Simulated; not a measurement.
# The (111) face of bcc Na (12-atom slab): surface electronic structure

How far below the vacuum do the levels of the (111) face of bcc Na (12-atom slab) lie, and where along the normal do they sit?

Main program and level: unnamed code; DFT, PBEsol, plane-wave PAW, default files, scalar-relativistic.

## Step 1: The starting structure

The cell holds 12 atoms: 12 Na. Cell: a = 6.056 Å, b = 6.056 Å, c = 26.597 Å, α = 90.0°, β = 90.0°, γ = 60.0°. It derives from Na. How the cell was made: stoichiometric; both faces alike. Regions: L1, 1 atom (1 Na); L2, 1 atom (1 Na); L3, 1 atom (1 Na); mid, 2 atoms (2 Na); rest, 7 atoms (7 Na). Vacuum lies along c.

## Step 2: Relaxing the atoms

Levels and vacuum steps follow bond lengths, so the atoms are relaxed first. 4 atoms are held to stand for the bulk.

The input, input.yaml:

```yaml
crystal:
  lattice:
    - [6.0556624741, 0.0, 0.0]
    - [3.027831237, 5.2443575393, 0.0]
    - [0.0, 0.0, 26.5971761897]
  atoms:
    - { symbol: Na, position: [0.0, 0.0, 0.755613154] }
    - { symbol: Na, position: [0.333333333, 0.333333333, 0.709138035] }
    - { symbol: Na, position: [0.666666667, 0.666666667, 0.662662916] }
    - { symbol: Na, position: [0.0, 0.0, 0.616187797] }
    - { symbol: Na, position: [0.333333333, 0.333333333, 0.569712678] }
    - { symbol: Na, position: [0.666666667, 0.666666667, 0.523237559] }
    - { symbol: Na, position: [0.0, 0.0, 0.476762441] }
    - { symbol: Na, position: [0.333333333, 0.333333333, 0.430287322] }
    - { symbol: Na, position: [0.666666667, 0.666666667, 0.383812203] }
    - { symbol: Na, position: [0.0, 0.0, 0.337337084] }
    - { symbol: Na, position: [0.333333333, 0.333333333, 0.290861965] }
    - { symbol: Na, position: [0.666666667, 0.666666667, 0.244386846] }
kpoints:
  mp_grid: { grid: [6, 6, 1] }
scf:
  occupations: { method: fermi_dirac, width: 0.05 }
  n_extra_bands: 11
hamiltonian:
  xc: pbesol
  pseudopotentials: { kind: paw }
output:
  forces: true
  write_potential: true
  volumetric_format: []
relax:
  f_tol: 0.03
  max_steps: 45
  constraints: [{ sites: [4, 5, 6, 7] }]
```

The run is started by

```console
$ dft run input.yaml --threads 4 --pin off --max-ram 12288MiB --backend cpu --events-out ev --progress --plain --runs-dir out
```

Numbers of over 12 decimals in the logs are rounded to 6 here.

The log of the run:

```text
scf.n_extra_bands = 11 over 54 filled bands (N_el = 108.0): the run solves 65 bands
Engine: dft, aarch64-unknown-linux-gnu
Pseudopotentials: kind: paw
Pseudopotential: Na, paw, valence charge 9, recommended cutoff 420 eV (normal), Na.paw
Functional definition: PBEsol
  exchange = pbesol_x
  correlation = pbesol_c
Crystal: 12 atoms, lattice volume = 844.675 Å³
Basis set: ecut = 420 eV, 16475 PW (Γ), exchange–correlation on 90×90×360 points (8 copies of the dense FFT grid, shifted against one another)
Bands: 65, of which v1, the nominal top of the filled ones, is band 54 counted from 1 (53 counted from 0)
Symmetry: 12 space group operations
Space group: P-3m1 (ITA 164), of the structure as read, at distance tolerance 9.5e-5 Å
k-points: 7 of 36
Non-local potential: Na, projectors of the file, l = 0: 3, l = 1: 2, l = 2: 1
PAW form: soft (Blöchl's): semilocal exchange-correlation on the pseudo side does not see the compensation charge
PAW frozen core: Na, regenerated for the run's functional, and the local potential with it (the file was generated under x = pbe(κ = 0.804, μ = 0.219515), c = pbe(β = 0.066725))
PAW one-centre angular grid: Na, 110 points (default); XC on 64 Gauss nodes
Initial density: superposition of atomic densities (neutral atoms: chi_scale 0, normalization atom), corrected by the library's trained network
Initial wavefunctions: pseudopotential atomic-orbital guess
Functional: x = pbesol(κ = 0.804, μ = 0.123457), c = pbesol(β = 0.046)
SCF iter   1: F=—  HF=-17709.303480 eV  |F-HF|=—  |Δ(HF+E_count)|=         —  Δρ=1.84e-3  dr2=3.75e-1  ethr=1.77e-3  ⟨swp⟩=10.1  Hψ=2109  notcnv=0
preconditioner: auto → LDOS  [insulator: Δε(μ)=0.147 eV  Ē_g=2.591 eV  σ=0.050 eV  W_gap=0.62  n_scr=94 (ndim 8)  ℏωp=4.4 eV  f_vac=0.398  D(μ)=6.28/eV (n_scr^D=8)  ε∞_Penn≈3.9  β→1.0]
SCF iter   2: F=—  HF=-17709.261557 eV  |F-HF|=—  |Δ(HF+E_count)|=   4.19e-2  Δρ=1.09e-3  dr2=1.08e-2  ethr=3.47e-4  ⟨swp⟩=3.1  Hψ=624  notcnv=0  defer=14
SCF iter   3: F=—  HF=-17709.260611 eV  |F-HF|=—  |Δ(HF+E_count)|=   9.46e-4  Δρ=7.87e-4  dr2=2.78e-3  ethr=1.00e-5  ⟨swp⟩=2.0  Hψ=871  notcnv=0  defer=14
SCF iter   4: F=—  HF=-17709.258736 eV  |F-HF|=—  |Δ(HF+E_count)|=   1.87e-3  Δρ=4.90e-5  dr2=1.07e-4  ethr=2.57e-6  ⟨swp⟩=2.0  Hψ=811  notcnv=0  defer=14
iter 5 did not close the SCF: its close was put off for the readings that it lacked (scf_convergence_deferred on its scf_iter line)
SCF iter   5: F=-17709.258735 eV  HF=-17709.258735 eV  |F-HF|=2.42e-7  |Δ(HF+E_count)|=   8.29e-7  Δρ=1.32e-5  dr2=7.44e-6  ethr=9.89e-8  ⟨swp⟩=2.0  Hψ=469  notcnv=0  defer=14
SCF iter   6: F=-17709.258737 eV  HF=-17709.258737 eV  |F-HF|=5.65e-9  |Δ(HF+E_count)|=   1.53e-6  Δρ=3.05e-6  dr2=2.41e-7  ethr=6.89e-9  ⟨swp⟩=9.9  Hψ=3189  notcnv=0
SCF 1 converged in 6 iterations: F = -17709.258737 eV  dr2 = 2.41e-7
  greatest PAW one-centre occupation: 0.999 electrons in one spin orbital (limit 2), on the Na atom at site 11 (counted from 0), in its partial waves of l = 0
relax step   1: F+E_penalty+E_count = -17709.25873674 eV  Δ(F+E_penalty+E_count) = +0.000e0 eV  max|allowed force component| = 1.061e-1 eV/Å  Δτ_max = 0.0000 Å  (6 SCF iters, dr2 threshold 2.25e-5 eV, accepted)
Initial density: handed on by an earlier stage of this run
Initial wavefunctions: those handed on with the density
iter 1 solved again at ethr=6.75e-6 eV; its pass at ethr=3.10e-3 eV (dr2=7.29e-3 eV) is discarded
SCF iter   1: F=—  HF=-17709.274846 eV  |F-HF|=—  |Δ(HF+E_count)|=         —  Δρ=2.20e-4  dr2=4.85e-3  ethr=6.75e-6  ⟨swp⟩=2.3  Hψ=1332  notcnv=0  defer=14
preconditioner: auto → LDOS  [metal: Δε(μ)=0.096 eV  Ē_g=2.608 eV  σ=0.050 eV  W_gap=0.45  n_scr=94 (ndim 8)  ℏωp=4.4 eV  f_vac=0.401  D(μ)=6.85/eV (n_scr^D=16)  β→1.0]
SCF iter   2: F=—  HF=-17709.274620 eV  |F-HF|=—  |Δ(HF+E_count)|=   2.26e-4  Δρ=5.13e-5  dr2=1.81e-4  ethr=4.49e-6  ⟨swp⟩=1.3  Hψ=443  notcnv=0  defer=14
SCF iter   3: F=—  HF=-17709.274639 eV  |F-HF|=—  |Δ(HF+E_count)|=   1.94e-5  Δρ=2.18e-5  dr2=4.75e-6  ethr=1.68e-7  ⟨swp⟩=2.0  Hψ=473  notcnv=0  defer=14
SCF iter   4: F=—  HF=-17709.274701 eV  |F-HF|=—  |Δ(HF+E_count)|=   6.21e-5  Δρ=1.56e-5  dr2=1.45e-6  ethr=4.40e-9  ⟨swp⟩=3.3  Hψ=922  notcnv=0  defer=14
SCF iter   5: F=—  HF=-17709.274701 eV  |F-HF|=—  |Δ(HF+E_count)|=   1.85e-7  Δρ=3.47e-6  dr2=2.00e-7  ethr=1.34e-9  ⟨swp⟩=2.0  Hψ=826  notcnv=0  defer=14
SCF iter   6: F=-17709.274701 eV  HF=-17709.274701 eV  |F-HF|=1.63e-8  |Δ(HF+E_count)|=   1.94e-7  Δρ=8.39e-7  dr2=2.40e-8  ethr=9.26e-11  ⟨swp⟩=9.6  Hψ=2526  notcnv=0
SCF 2 converged in 6 iterations: F = -17709.274701 eV  dr2 = 2.40e-8
relax step   2: F+E_penalty+E_count = -17709.27470123 eV  Δ(F+E_penalty+E_count) = -1.596e-2 eV  max|allowed force component| = 9.431e-2 eV/Å  Δτ_max = 0.0600 Å  (6 SCF iters, accepted)
SCF iter   1: F=—  HF=-17709.300356 eV  |F-HF|=—  |Δ(HF+E_count)|=         —  Δρ=5.79e-4  dr2=8.16e-3  ethr=4.54e-4  ⟨swp⟩=6.6  Hψ=1092  notcnv=0  defer=7
preconditioner: auto → LDOS  [metal: Δε(μ)=0.026 eV  Ē_g=2.624 eV  σ=0.050 eV  W_gap=0.13  n_scr=94 (ndim 8)  ℏωp=4.4 eV  f_vac=0.407  D(μ)=7.62/eV (n_scr^D=28)  β→1.0]
SCF iter   2: F=—  HF=-17709.301153 eV  |F-HF|=—  |Δ(HF+E_count)|=   7.97e-4  Δρ=1.82e-4  dr2=2.09e-3  ethr=7.55e-6  ⟨swp⟩=2.0  Hψ=585  notcnv=0  defer=14
SCF iter   3: F=—  HF=-17709.301080 eV  |F-HF|=—  |Δ(HF+E_count)|=   7.26e-5  Δρ=8.36e-5  dr2=1.23e-4  ethr=1.94e-6  ⟨swp⟩=2.0  Hψ=468  notcnv=0  defer=14
SCF iter   4: F=—  HF=-17709.301086 eV  |F-HF|=—  |Δ(HF+E_count)|=   5.15e-6  Δρ=7.01e-5  dr2=1.83e-5  ethr=1.14e-7  ⟨swp⟩=2.0  Hψ=827  notcnv=0  defer=14
SCF iter   5: F=—  HF=-17709.301114 eV  |F-HF|=—  |Δ(HF+E_count)|=   2.80e-5  Δρ=5.58e-6  dr2=9.66e-7  ethr=1.69e-8  ⟨swp⟩=2.0  Hψ=818  notcnv=0  defer=14
SCF iter   6: F=-17709.301114 eV  HF=-17709.301114 eV  |F-HF|=5.28e-8  |Δ(HF+E_count)|=   7.82e-7  Δρ=1.46e-6  dr2=7.23e-8  ethr=9.26e-11  ⟨swp⟩=8.9  Hψ=3054  notcnv=0
SCF 3 converged in 6 iterations: F = -17709.301114 eV  dr2 = 7.23e-8
relax step   3: F+E_penalty+E_count = -17709.30111446 eV  Δ(F+E_penalty+E_count) = -2.641e-2 eV  max|allowed force component| = 4.376e-2 eV/Å  Δτ_max = 0.2000 Å  (6 SCF iters, accepted)
[...]
relax step   4: F+E_penalty+E_count = -17709.31679300 eV  Δ(F+E_penalty+E_count) = -1.568e-2 eV  max|allowed force component| = 2.970e-2 eV/Å  Δτ_max = 0.1949 Å  (7 SCF iters, accepted)
SCF iter   1: F=—  HF=-17709.317770 eV  |F-HF|=—  |Δ(HF+E_count)|=         —  Δρ=1.15e-4  dr2=1.31e-3  ethr=2.83e-5  ⟨swp⟩=3.6  Hψ=780  notcnv=0  defer=14
preconditioner: auto → LDOS  [insulator: Δε(μ)=0.144 eV  Ē_g=2.670 eV  σ=0.050 eV  W_gap=0.55  n_scr=94 (ndim 8)  ℏωp=4.4 eV  f_vac=0.420  D(μ)=8.02/eV (n_scr^D=40)  ε∞_Penn≈3.7  β→1.0]
SCF iter   2: F=—  HF=-17709.317673 eV  |F-HF|=—  |Δ(HF+E_count)|=   9.70e-5  Δρ=4.00e-5  dr2=3.54e-4  ethr=1.22e-6  ⟨swp⟩=1.4  Hψ=529  notcnv=0  defer=14
SCF iter   3: F=—  HF=-17709.317651 eV  |F-HF|=—  |Δ(HF+E_count)|=   2.21e-5  Δρ=1.67e-5  dr2=3.59e-6  ethr=3.28e-7  ⟨swp⟩=1.3  Hψ=443  notcnv=0  defer=14
SCF iter   4: F=—  HF=-17709.317710 eV  |F-HF|=—  |Δ(HF+E_count)|=   5.82e-5  Δρ=9.23e-6  dr2=4.64e-7  ethr=3.32e-9  ⟨swp⟩=2.3  Hψ=775  notcnv=0  defer=14
SCF iter   5: F=-17709.317709 eV  HF=-17709.317709 eV  |F-HF|=1.82e-8  |Δ(HF+E_count)|=   1.91e-7  Δρ=1.80e-6  dr2=7.84e-8  ethr=9.26e-11  ⟨swp⟩=9.9  Hψ=2757  notcnv=0
SCF 5 converged in 5 iterations: F = -17709.317709 eV  dr2 = 7.84e-8
relax step   5: F+E_penalty+E_count = -17709.31770934 eV  Δ(F+E_penalty+E_count) = -9.163e-4 eV  max|allowed force component| = 1.165e-2 eV/Å  Δτ_max = 0.0462 Å  (5 SCF iters, accepted)
NSCF: frozen V_eff on 7 k-points
the band table was solved once a step of the walk had ended and its energy, with any forces and stress, was formed, with the checks that follow a solve (2383 applications of the Hamiltonian). They found nothing against the state; the energy, forces and stress were not computed again (output.eigenvalues in the input reference)
WARN: The output density's exchange-correlation potential varies sharply where the density is thin. Do not read a vacuum level from v_tot or v_xc, or from such a field of the output density. On a cell that repeats whose density bears no net charge and no dipole along the vacuum's axis use v_es (v_loc + v_h of the components); under efield.dipole_correction with no amplitude use v_es + v_field, which holds any externa [...]
SCF converged after 5 iterations
Free energy (F): -17709.317709 eV
Harris-Foulkes:  -17709.317709 eV  (|F-HF|=1.82e-8)
Internal energy: -17709.251567 eV  (E = F + TS)
E sigma→0 (E₀):  -17709.284638 eV
Entropy (-TS):   -0.066143 eV (-5.512 meV/atom)
Fermi energy:    -0.280774 eV
--- Per-component energies (eV) ---
  E_band       = -3110.529281
  E_kinetic    = 1440.391184
  E_local      = -49342.856339  (includes V_loc(G=0)·N_el)
  E_nonlocal   = 1389.952170
  E_hartree    = 22226.201446
  E_xc         = -449.742653
  E_vxc        = -581.251956  (∫ρ·V_xc dr)
  E_paw        = -3041.556133  (= ΣΔE_a)
  E_vpaw       = -469.215251  (= ΣTr[D̂ρ^β])
  E_aug_tail   = -0.000300  (compensation charges beyond the density's cutoff)
  E_ewald      = 10067.702732
  E_core_change = 0.656325  (= ΣΔE_core)
  E_smearing   = -0.066143  (= −TS)
  E_closure    = -0.000000  (closes the sum)
  Σ components = -17709.317709   (vs F -17709.317709, Δ=0.00e0)
--- Forces (eV/Å), atoms counted from 1 ---
  atom   1  Na    -0.00000000     0.00000000    -0.00747666
  atom   2  Na     0.00000000    -0.00000000     0.00493290
  atom   3  Na     0.00000000    -0.00000000     0.00104580
  atom   4  Na     0.00000000    -0.00000000     0.01164539
  atom   5  Na    -0.00000000     0.00000000    -0.09414964
  atom   6  Na     0.00000000    -0.00000000     0.03192674
  atom   7  Na    -0.00000000     0.00000000    -0.03192674
  atom   8  Na     0.00000000    -0.00000000     0.09414964
  atom   9  Na    -0.00000000     0.00000000    -0.01164539
  atom  10  Na    -0.00000000     0.00000000    -0.00104580
  atom  11  Na    -0.00000000     0.00000000    -0.00493290
  atom  12  Na     0.00000000    -0.00000000     0.00747666
  max |Σ_I F_I| component: 1.13e-17 eV/Å
--- Band table (eV; the first three rows and the last of 7) ---
  k-point 0: bands = [... 50 lower, -2.2876, -1.3782, -0.3963, 0.5860, 1.4749, 1.7459, 1.7459, 1.7665, ... 7 higher]
  k-point 1: bands = [... 50 lower, -2.1344, -1.2276, -0.2496, 0.3966, 0.7137, 0.7572, 1.0588, 1.3880, ... 7 higher]
  k-point 2: bands = [... 50 lower, -1.6787, -0.9267, -0.7750, -0.5628, 0.1177, 0.2033, 0.6395, 0.9695, ... 7 higher]
  k-point 6: bands = [... 50 lower, -1.5249, -1.1860, -1.1506, -1.1506, -0.4701, -0.4699, -0.4699, 0.4183, ... 7 higher]
--- Relaxed structure (5 steps of the walk, 5 accepted, 0 SCFs on fresh bases) ---
  F+E_penalty+E_count = -17709.31770934 eV   max|allowed force component| = 1.165e-2 eV/Å
  atoms:
    - { symbol: Na, position: [-4.788890150685775e-18, 4.788890150685775e-18, 0.740882] }
    - { symbol: Na, position: [0.333333, 0.333333, 0.700350] }
    - { symbol: Na, position: [0.666667, 0.666667, 0.663740] }
    - { symbol: Na, position: [-1.9260942376710495e-18, 1.926094237671049e-18, 0.610263] }
    - { symbol: Na, position: [0.333333, 0.333333, 0.569712678] }
    - { symbol: Na, position: [0.666667, 0.666667, 0.523238] }
    - { symbol: Na, position: [0.0, 0.0, 0.476762441] }
    - { symbol: Na, position: [0.333333, 0.333333, 0.430287322] }
    - { symbol: Na, position: [0.666667, 0.666667, 0.389737] }
    - { symbol: Na, position: [-3.501213859880122e-19, 3.50121385988013e-19, 0.336260] }
    - { symbol: Na, position: [0.333333, 0.333333, 0.299650] }
    - { symbol: Na, position: [0.666667, 0.666667, 0.259118] }
```

Wall time 27 s (4 threads of Arm Neoverse V1, shared host); peak memory 1.5 GiB; 1.7 min of CPU time.

The steps of the relaxation:

```csv
step,energy less that of the first step (eV),largest force component (eV/Å)
1,0.0000,0.1061
2,-0.0160,0.0943
3,-0.0424,0.0438
4,-0.0581,0.0297
5,-0.0590,0.0116
```

The run keeps the 12 symmetry operations that it works with, so distortions that break them were not tested.

The atoms that moved most (Å):

```csv
atom,dx,dy,dz,length
Na1,0.000,0.000,-0.392,0.392
Na12,0.000,0.000,0.392,0.392
Na11,0.000,0.000,0.234,0.234
Na2,0.000,0.000,-0.234,0.234
Na4,0.000,0.000,-0.158,0.158
Na9,0.000,0.000,0.158,0.158
Na10,0.000,0.000,-0.029,0.029
Na3,0.000,0.000,0.029,0.029
```

Final coordinates:

```cif
data_structure
_symmetry_space_group_name_H-M 'P 1'
_symmetry_Int_Tables_number 1
_cell_length_a 6.0557
_cell_length_b 6.0557
_cell_length_c 26.5972
_cell_angle_alpha 90.000
_cell_angle_beta 90.000
_cell_angle_gamma 60.000
_cell_volume 844.67
loop_
_atom_site_label
_atom_site_type_symbol
_atom_site_fract_x
_atom_site_fract_y
_atom_site_fract_z
_atom_site_occupancy
Na1 Na 0.00000 0.00000 0.74088 1
Na2 Na 0.33333 0.33333 0.70035 1
Na3 Na 0.66667 0.66667 0.66374 1
Na4 Na 0.00000 0.00000 0.61026 1
Na5 Na 0.33333 0.33333 0.56971 1
Na6 Na 0.66667 0.66667 0.52324 1
Na7 Na 0.00000 0.00000 0.47676 1
Na8 Na 0.33333 0.33333 0.43029 1
Na9 Na 0.66667 0.66667 0.38974 1
Na10 Na 0.00000 0.00000 0.33626 1
Na11 Na 0.33333 0.33333 0.29965 1
Na12 Na 0.66667 0.66667 0.25912 1
```

Numbers from this step:

```yaml
free_energy: -17709.3177 eV
energy_at_zero_smearing: -17709.2846 eV
smearing_term_ts: 0.06614 eV
fermi_energy: -0.2808 eV
symmetry_operations: 12
work_function_upper_face: 2.641 eV
work_function_lower_face: 2.641 eV
```

The relaxation ends 4.9 meV an atom lower, with a largest force component of 0.012 eV/Å on the free atoms.

(Part 1 of 3 ends here.)

[Logs are printed without paths, hosts, clocks, repeated set-up lines and the standing remarks that a program may print on its own settings, such as how far it seeks lower states.]

[Hosts, paths, dates, database ids (printed as entryN), source tags and the programs' standing remarks are cut or masked in the printed files.]

[Maps of the electrostatic potential energy from the program leave out the sawtooth potential of an applied field or a dipole correction, so their vacuum need not be flat; work functions include it.]
